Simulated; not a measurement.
# V_Ca-P_O (−1) in a 32-atom cell of CaO (Fm-3m), part 2 of 2

How does the lattice of CaO (Fm-3m) respond to V_Ca-P_O at charge −1, and which states lie at the filling edge? The model is a cell of 32 host atoms with 1 site emptied and P put on another atom's site.

Plane-wave PAW DFT, PBEsol; relaxation and single points of a defect supercell at fixed charge in a uniform background.

So far: Set-up; Relaxing the atoms, PBEsol.

## Step 3: Levels and charges at this geometry

Level of this step: plane-wave PAW DFT, PBEsol; single point of a charged defect supercell on the structure relaxed with PBEsol.

This run also reports how far each state near the gap is spread.

Input file qm1.point/input.yaml:

```yaml
crystal:
  checkpoint: "../qm1.relax.run"
  host: checkpoint
total_charge: -1
basis:
  ecutwfc: 420
  xc_grid: 2
hamiltonian:
  xc: pbesol
kpoints:
  mp_grid: { grid: [1, 1, 1], shift: [0.25, 0.25, 0.25] }
scf:
  occupations: { method: fermi_dirac, width: 0.01 }
  max_iter: 60
output:
  forces: true
  eigenvalues: true
  charged_corrections:
    epsilon: 3.86
    static_epsilon: 15.74
    defect_position: [0.125, 0.375, 0.25]
  eigenstates: { localisation: true }
  populations: true
  band_densities: [{ bands: [v1, v1] }, { bands: [c1, c1] }]
  write_density: true
  write_potential: true
  volumetric_format: npy
checkpoint:
  read: "../qm1.relax.run"
  write: "../qm1.point.run"
  compress: false
  write_wavefunctions: false
  write_every: 100000
```

Command:

```sh
> dft run input.yaml --threads 2 --pin off --max-ram 3768MiB --backend cpu --events-out ev --progress --plain --runs-dir out
```

Numbers of over 12 decimals in the logs are rounded to 6 here.

The log of the run:

```text
[...]
crystal.checkpoint: the structure is that of <dir>, a `relax` run, at its step 6: its result, under pbesol at a charge of -1 e; 31 atoms read, 0 with a starting moment; crystal.structure_sha256 for this input is
[...]
Crystal: 31 atoms, lattice volume = 433.344 Å³
Basis set: ecut = 420 eV, 8391 PW (Γ), exchange–correlation on 120×120×120 points (8 copies of the dense FFT grid, shifted against one another)
Bands: 154, of which v1, the nominal top of the filled ones, is band 123 counted from 1 (122 counted from 0)
Symmetry: 1 space group operations
[...]
k-points: 1
[...]
Stability of the state it starts from, as read at its close in the unpolarized treatment: not read negative (Ritz values of 1 − χ₀K, real part plus size of imaginary part, from 1.0 to 1.1, by its mixing steps under no symmetry)
[...]
iter 1 solved again at ethr=2.85e-7 eV; its pass at ethr=3.10e-3 eV (dr2=7.01e-4 eV) is discarded
[...]
SCF iter   8: F=-36097.113574 eV  HF=-36097.113574 eV  |F-HF|=5.06e-8  |Δ(HF+E_count)|=   6.36e-9  Δρ=3.68e-6  dr2=6.87e-8  ethr=4.07e-11  ⟨swp⟩=12.0  Hψ=1039  notcnv=0
SCF 1 converged in 8 iterations: F = -36097.113574 eV  dr2 = 6.87e-8
[...]
SCF converged after 8 iterations
Free energy (F): -36097.113574 eV
[...]
Internal energy: -36097.111055 eV  (E = F + TS)
E sigma→0 (E₀):  -36097.112315 eV
Entropy (-TS):   -0.002519 eV (-0.081 meV/atom)
Fermi energy:    8.398685 eV
[...]
--- Forces (eV/Å), atoms counted from 1 ---
  atom   1  Ca    -0.00901225    -0.00017990    -0.00085323
  atom   2  Ca     0.00108441     0.00198660    -0.00047532
  atom   3  Ca     0.00959022     0.00015192    -0.00373041
  [... 2 atoms left out ...]
  atom   6  Ca     0.00000111     0.00908835    -0.00178356
  [... 4 atoms left out ...]
  atom  11  Ca    -0.00188149    -0.00089213    -0.00064022
  [... 1 atom left out ...]
  atom  13  Ca     0.00042653    -0.00924889    -0.00293268
  [... 3 atoms left out ...]
  atom  17  P      0.00082267    -0.00057839     0.01554160
  atom  18  O      0.00019850     0.00285652    -0.00328059
  [... 2 atoms left out ...]
  atom  21  O      0.00101189    -0.00012753    -0.00208411
  [... 1 atom left out ...]
  atom  23  O     -0.00296004    -0.00009697    -0.00338099
  [... 2 atoms left out ...]
  atom  26  O      0.00018747    -0.00109427    -0.00220216
  [... 5 atoms left out ...]
  max |Σ_I F_I| component: 1.08e-4 eV/Å
--- Charged-cell corrections in eV (Makov–Payne, q = -1.000 e, ε = 3.860 of the electrons, 15.740 with the ions) ---
[...]
E_corr1          = +0.711962  (monopole, q²α_M/2εL)
  F Makov-Payne    = n/a  (the rows are of the electrons' constant alone; dft place-levels tells what screens the charge)
[...]
--- Band table (eV) ---
[...]
--- Löwdin populations: 31 sites ---
  site symbol       q [e]
     0     Ca      8.3749
     1     Ca      8.3585
     2     Ca      8.3749
  [... 2 atoms left out ...]
     5     Ca      8.3749
  [... 4 atoms left out ...]
    10     Ca      8.3585
  [... 1 atom left out ...]
    12     Ca      8.3749
  [... 3 atoms left out ...]
    16      P      5.9898
    17      O      7.2463
  [... 2 atoms left out ...]
    20      O      7.2459
  [... 1 atom left out ...]
    22      O      7.2463
  [... 2 atoms left out ...]
    25      O      7.2459
  [... 5 atoms left out ...]
  spilling = 0.021042 (of n_electrons = 246.000000)
--- Band densities, each state counted as filled ---
  window                                       electrons  max residual (eV)  cut levels
  bands: [v1, v1]                               2.000000             2.5e-9           1
  bands: [c1, c1]                               2.000000             6.9e-8           0
```

Run time: 17 s. Hardware: 2 threads of Arm Neoverse N1, shared host; peak memory 0.67 GiB; 32 s of CPU time.

The column dr2 measures how far the density is from self-consistency, as an energy; F and HF (Harris–Foulkes) agree once it is small.

States next to the filling edge at the first k-point, on the run's own zero (eigenstates.tsv). The participation number counts the atoms that a state is spread over, of 31; bands count from 0.

```tsv
spin	band	energy (eV)	occupation	participation	largest share on	share
both	117	6.706	2.00	10.8	O24	0.16
both	118	6.706	2.00	10.8	O29	0.16
both	119	6.753	2.00	10.5	O27	0.25
both	120	7.297	2.00	6.0	O18	0.20
both	121	8.346	1.99	2.9	P17	0.57
both	122	8.346	1.99	2.9	P17	0.57
both	123	8.444	0.02	3.8	P17	0.49
both	124	12.590	0.00	23.6	Ca5	0.08
both	125	12.592	0.00	17.4	Ca12	0.16
both	126	12.592	0.00	17.4	Ca12	0.16
both	127	12.621	0.00	23.0	P17	0.08
```

Under PBEsol at one point at (¼, ¼, ¼), the highest filled state is spread over 3 of 31 atoms, and the lowest empty one, 0.10 eV above it, is spread over 4 of 31 atoms.

Valence electrons by atom (Löwdin), nearest atoms first, with the excess over far atoms of the same element, which can also hold differences between inequivalent host sites (the log counts sites from 0):

```tsv
atom	distance from the centre (Å)	electrons	excess
P17	0.57	5.990	-
O23	2.80	7.246	-0.066
O26	2.80	7.246	-0.066
O18	2.81	7.246	-0.066
O21	2.81	7.246	-0.066
Ca3	2.82	8.375	0.025
Ca6	2.83	8.375	0.025
Ca13	2.83	8.375	0.025
```

Smooth density of the highest filled band in the ab plane at fractional z = 0.250, through the centre, with atoms of Ca and P and O within 0.45 Å of it.

Ten steps, logarithmic in the rise over the least value, from '0' (0.00 Å⁻³) to '9' (0.20 Å⁻³), each cell a mean:
```
00013464210000011100000
00001453100000000100000
00001222100000000000000
00000110000110000000000
00000000001221000000000
00000000001232000000000
00000000000010000000000
00000000000000000000000
00000000000000011100000
11110000000000123311000
33321000000001246542002
55541000000001245762024
77741110000000112530256
99733321000000001202468
98566531000000000013679
86788642000000000024689
57998631000000000134677
69997531000000000124443
78876310000000000122213
67653100000000000111014
55431121000000000000024
33202551000000000000123
11014753100000011100111
```
Columns run along a (8.3 Å), rows up along b (8.3 Å). Atoms in or near the plane, at fractional coordinates: Ca at (0.00, 0.74), Ca at (0.49, 0.25), Ca at (0.75, 0.00), P at (0.07, 0.31), O at (0.25, 0.99), O at (0.52, 0.77), O at (0.74, 0.50).

Smooth density of the lowest empty band in the ab plane at fractional z = 0.250, through the centre, with atoms of Ca and P and O within 0.45 Å of it.

Values in Å⁻³, 12 rows by 16 columns, each cell a mean:
```
0.00 0.00 0.00 0.00 0.00 0.00 0.00 0.00 0.00 0.00 0.01 0.03 0.01 0.00 0.00 0.00
0.00 0.00 0.00 0.00 0.00 0.00 0.00 0.00 0.01 0.01 0.00 0.00 0.00 0.00 0.00 0.00
0.00 0.00 0.00 0.00 0.00 0.00 0.00 0.02 0.05 0.03 0.00 0.00 0.00 0.00 0.00 0.00
0.00 0.00 0.00 0.00 0.00 0.00 0.01 0.03 0.02 0.00 0.00 0.00 0.00 0.00 0.00 0.00
0.00 0.00 0.00 0.00 0.00 0.00 0.00 0.00 0.00 0.00 0.00 0.00 0.00 0.00 0.00 0.00
0.00 0.01 0.02 0.02 0.01 0.00 0.00 0.00 0.00 0.00 0.00 0.00 0.00 0.00 0.00 0.00
0.03 0.13 0.20 0.11 0.03 0.00 0.00 0.00 0.00 0.00 0.00 0.00 0.00 0.00 0.00 0.00
0.03 0.18 0.33 0.14 0.02 0.00 0.00 0.00 0.00 0.00 0.00 0.00 0.00 0.00 0.01 0.01
0.15 0.03 0.06 0.03 0.01 0.00 0.00 0.00 0.00 0.00 0.00 0.00 0.00 0.02 0.06 0.15
0.16 0.03 0.00 0.00 0.00 0.00 0.00 0.00 0.00 0.00 0.00 0.00 0.01 0.04 0.11 0.19
0.04 0.01 0.00 0.00 0.00 0.00 0.00 0.00 0.00 0.00 0.00 0.00 0.00 0.02 0.05 0.07
0.01 0.00 0.00 0.00 0.00 0.00 0.00 0.00 0.00 0.00 0.00 0.01 0.02 0.01 0.01 0.01
```
Columns run along a (8.3 Å), rows up along b (8.3 Å). Atoms in or near the plane, at fractional coordinates: Ca at (0.00, 0.74), Ca at (0.49, 0.25), Ca at (0.75, 0.00), P at (0.07, 0.31), O at (0.25, 0.99), O at (0.52, 0.77), O at (0.74, 0.50).

Electrostatic potential energy in the ab plane at fractional z = 0.250, through the centre, with atoms of Ca and P and O within 0.45 Å of it. With pseudopotentials it is smooth inside the atoms' cores, unlike the true potential.

Values in eV, 12 rows by 16 columns, each cell a mean:
```
 10  11   7 -23 -23   5  11  11  11   8  -9 -37 -34  -5   8  11
 -3   1   8   9  10  10  10  10   1   1   5   1   4   9  10   5
-46 -23   4  10  11  11  11 -12 -39 -18  10  11  11  10   0 -30
-39 -10   8  12  12  13  12  -3 -10   6  11  11  11   8 -10 -41
  2   9  13  13  14  14  14  13  11  10  10  10   6   9   4  -2
 12  12  13  13  13  14  13  12  11  11   7 -24 -32   1  11  11
  9   2   2   9  12  13  13  11  10  10   3 -21 -11  11  12  12
-26 -44 -27   5  12  13   9   1  -8   0   8  11  12  12  11   6
-45 -44 -12  10  12   9  -7 -40 -47 -18   6  11  11  11   9  -6
 -4   2  10  12  11   7 -14 -39 -30  -2   9  11   9   9   8   3
 10  11  12  12   9   9   5   1   6  10   9   2  -8  -4   5   9
 11  12  11 -12 -29  -4  11  11  11   9  -2 -35 -48 -24   3  10
```
Columns run along a (8.3 Å; values clipped at the 3rd and 97th percentile), rows up along b (8.3 Å). Atoms in or near the plane, at fractional coordinates: Ca at (0.00, 0.74), Ca at (0.49, 0.25), Ca at (0.75, 0.00), P at (0.07, 0.31), O at (0.25, 0.99), O at (0.52, 0.77), O at (0.74, 0.50).

## Step 4: One more run at this charge

A result that moves with a numerical setting isn't converged in it, so settings are changed against the first run's last step.

Input file qm1.try1/input.yaml:

```yaml
crystal:
  lattice:
    - [-4.76713815, 4.76713815, 4.76713815]
    - [4.76713815, -4.76713815, 4.76713815]
    - [4.76713815, 4.76713815, -4.76713815]
  atoms:
    - { symbol: Ca, position: [-0.0016339, -0.02033356, -0.01934803] }
    - { symbol: Ca, position: [-7.773e-05, 0.24963471, 0.7596407] }
    - { symbol: Ca, position: [-0.00155577, 0.51649, 0.51737176] }
    - { symbol: Ca, position: [-4.224e-05, 0.73899809, 0.24902857] }
[... 1 atom line left out ...]
    - { symbol: Ca, position: [0.26675177, 0.24806553, 0.51740603] }
[... 2 atom lines left out ...]
    - { symbol: Ca, position: [0.48932878, 0.24960591, 0.24902946] }
[... 1 atom line left out ...]
    - { symbol: Ca, position: [0.48930215, 0.73901735, 0.73840412] }
[... 1 atom line left out ...]
    - { symbol: Ca, position: [0.73008156, 0.24811712, -0.01933926] }
[... 3 atom lines left out ...]
    - { symbol: P, position: [0.06505126, 0.3146677, 0.24901564] }
    - { symbol: O, position: [-0.02025819, 0.496664, -0.01822603] }
[... 2 atom lines left out ...]
    - { symbol: O, position: [0.24692976, 0.2294664, -0.01811038] }
[... 1 atom line left out ...]
    - { symbol: O, position: [0.24699557, 0.76392635, 0.51627917] }
[... 2 atom lines left out ...]
    - { symbol: O, position: [0.51407549, 0.49661057, 0.51616849] }
[... 4 atom lines left out ...]
    - { symbol: O, position: [0.7497774, 0.75012537, -0.0003252] }
  host:
    repeats: [1, 1, 1]
    atoms:
      - { symbol: Ca, position: [0.0, 0.0, 0.0] }
      - { symbol: Ca, position: [0.0, 0.25, 0.75] }
      # ... 30 more atoms of the perfect host
total_charge: -1
basis:
  ecutwfc: "33.1 Ry"
  xc_grid: 2
hamiltonian:
  xc: pbesol
kpoints:
  mp_grid: { grid: [1, 1, 1], shift: [0.25, 0.25, 0.25] }
scf:
  occupations: { method: fixed }
  max_iter: 60
output:
  forces: true
  eigenvalues: true
  charged_corrections:
    epsilon: 3.86
    static_epsilon: 15.74
    defect_position: [0.125, 0.375, 0.25]
accuracy: medium
```

The log of the run:

```text
[...]
Crystal: 31 atoms, lattice volume = 433.344 Å³
Basis set: ecut = 450.348442 eV, 9453 PW (Γ), exchange–correlation on 120×120×120 points (8 copies of the dense FFT grid, shifted against one another)
Bands: 154, of which v1, the nominal top of the filled ones, is band 123 counted from 1 (122 counted from 0)
Symmetry: 1 space group operations
[...]
k-points: 1
[...]
SCF iter   1: F=—  HF=-36097.972782 eV  |F-HF|=—  |Δ(HF+E_count)|=         —  Δρ=2.60e-2  dr2=3.22e0  ethr=1.77e-3  ⟨swp⟩=6.0  Hψ=540  notcnv=0  defer=25
[...]
SCF iter   4: F=—  HF=-36097.185957 eV  |F-HF|=—  |Δ(HF+E_count)|=   3.00e-2  Δρ=2.83e-3  dr2=3.36e-2  ethr=4.51e-5  ⟨swp⟩=3.0  Hψ=202  notcnv=0  defer=17
automatic band count: iteration 4 solves 142 bands in place of 154: the levels show a gap, and the empty bands left out lie too high to hold charge; the band table lists the bands solved (type scf.n_extra_bands for more)
SCF iter   5: F=—  HF=-36097.179359 eV  |F-HF|=—  |Δ(HF+E_count)|=   6.60e-3  Δρ=6.36e-4  dr2=1.56e-3  ethr=1.37e-5  ⟨swp⟩=2.0  Hψ=194  notcnv=0  defer=17
[...]
SCF iter  14: F=-36097.180212 eV  HF=-36097.180212 eV  |F-HF|=8.02e-9  |Δ(HF+E_count)|=   5.40e-8  Δρ=1.50e-6  dr2=1.27e-8  ethr=4.07e-11  ⟨swp⟩=23.0  Hψ=855  notcnv=0
SCF 1 converged in 14 iterations: F = -36097.180212 eV  dr2 = 1.27e-8
[...]
SCF converged after 14 iterations
Free energy (F): -36097.180212 eV
[...]
Internal energy: -36097.180212 eV  (E = F + TS)
E sigma→0 (E₀):  -36097.180212 eV
Fermi energy:    8.353432 eV
[...]
--- Forces (eV/Å), atoms counted from 1 ---
  atom   1  Ca    -0.00534315    -0.00017922     0.00147614
  atom   2  Ca     0.00117600     0.00200323    -0.00165790
  atom   3  Ca     0.00593624     0.00015541    -0.00107781
  [... 2 atoms left out ...]
  atom   6  Ca    -0.00001952     0.00542342     0.00071780
  [... 4 atoms left out ...]
  atom  11  Ca    -0.00197181    -0.00103332    -0.00180416
  [... 1 atom left out ...]
  atom  13  Ca     0.00040220    -0.00558482    -0.00043084
  [... 3 atoms left out ...]
  atom  17  P      0.00077273    -0.00057759     0.00304754
  atom  18  O      0.00015342     0.00248526    -0.00255867
  [... 2 atoms left out ...]
  atom  21  O      0.00080649    -0.00012449    -0.00144217
  [... 1 atom left out ...]
  atom  23  O     -0.00246539    -0.00009321    -0.00259376
  [... 2 atoms left out ...]
  atom  26  O      0.00014267    -0.00075900    -0.00148772
  [... 5 atoms left out ...]
  max |Σ_I F_I| component: 5.28e-5 eV/Å
[...]
E_corr1          = +0.711962  (monopole, q²α_M/2εL)
[...]
--- Band table (eV) ---
[...]
```

It took 19 s on 2 threads; peak memory 0.7 GiB; 36 s of CPU time.

The change under test: accuracy = "medium" and basis.ecutwfc = "33.1 Ry" (was 420). Keys that steer the run, such as step limits, occupations and the start, can differ too, as the input shows.

The energy moves by -0.067 eV against the sound run on this structure.

From the caveats of place-levels on the PBEsol run of this state at one point at (¼, ¼, ¼), each cut to its opening words:

- charge −1: how wide its charge is, is not read beside other atoms or cores, and a band state would take no correction
- charge −1: its alignment with the host at atomic sites is doubtful: the mean over the far sites moves by -0.0845 eV from their farther parts to their nearer, more than [...]
- charge −1: the far atoms show a dipole or second moment of the defect's charge, for which the correction takes or leaves out 1.796 eV: further moments aren't read, and [...]

## Step 5: What came out

```json
{"charge": "−1", "total moment": "none, the run has no spin polarisation", "energy over the lowest state of this charge, uncorrected": "0.25 eV", "energy gained in the first finished relaxation of this state as set up": "2.90 eV, from the randomly displaced start", "largest displacement from the ideal sites": "0.62 Å", "atoms nearest to the centre": "P 0.57, O 2.80, O 2.80, O 2.81, O 2.81, Ca 2.82, Ca 2.83, Ca 2.83, Ca 2.83 Å", "highest filled state at the first k-point": "spread over 3 of 31 atoms", "lowest empty state at the first k-point": "0.10 eV above it, spread over 4 of 31 atoms"}
```

**Reading.** At charge −1 the cell relaxes by 2.90 eV from its start (a figure that depends in part on that start) in its first finished relaxation; after the last one (PBEsol) atoms stand up to 0.62 Å from the ideal sites; at the first k-point the highest filled state is spread over 3 of 31 atoms and the lowest empty one lies 0.10 eV above it. place-levels (PBEsol) holds charge −1 at 2 μB (lowest) and 0 μB (0.30 eV over the lowest), and puts (0/−1) at 2.73 eV (no change of the lowest state) and (−1/−2) at 1.71 eV (no change of the lowest state) above the valence top, with a gap of 3.54 eV. Another run of this charge, with another spin or start, lies 0.25 eV lower under PBEsol at one point at (¼, ¼, ¼), so this is not the ground state. The energy fell by 2.896 eV from the randomly displaced start; against the sites as typed, P17 ends farthest off, by 0.62 Å, once the mean shift is taken out. What this leaves open: one k-point off the zone centre stands for the whole zone; the images are only 8.3 Å apart; PBEsol makes the gap too small and tends to spread out bound carriers.

[Logs are printed without paths, hosts, clocks, repeated set-up lines and the standing remarks that a program may print on its own settings, such as how far it seeks lower states.]

[Hosts, paths, dates, database ids (printed as entryN), source tags and the programs' standing remarks are cut or masked in the printed files.]

[A defect's name tells the site on which it was built; relaxed atoms can leave that site.]

[For some hosts the program warned that the k-mesh of the response run may be too coarse for force constants and the static dielectric constant; such warnings are not shown here.]
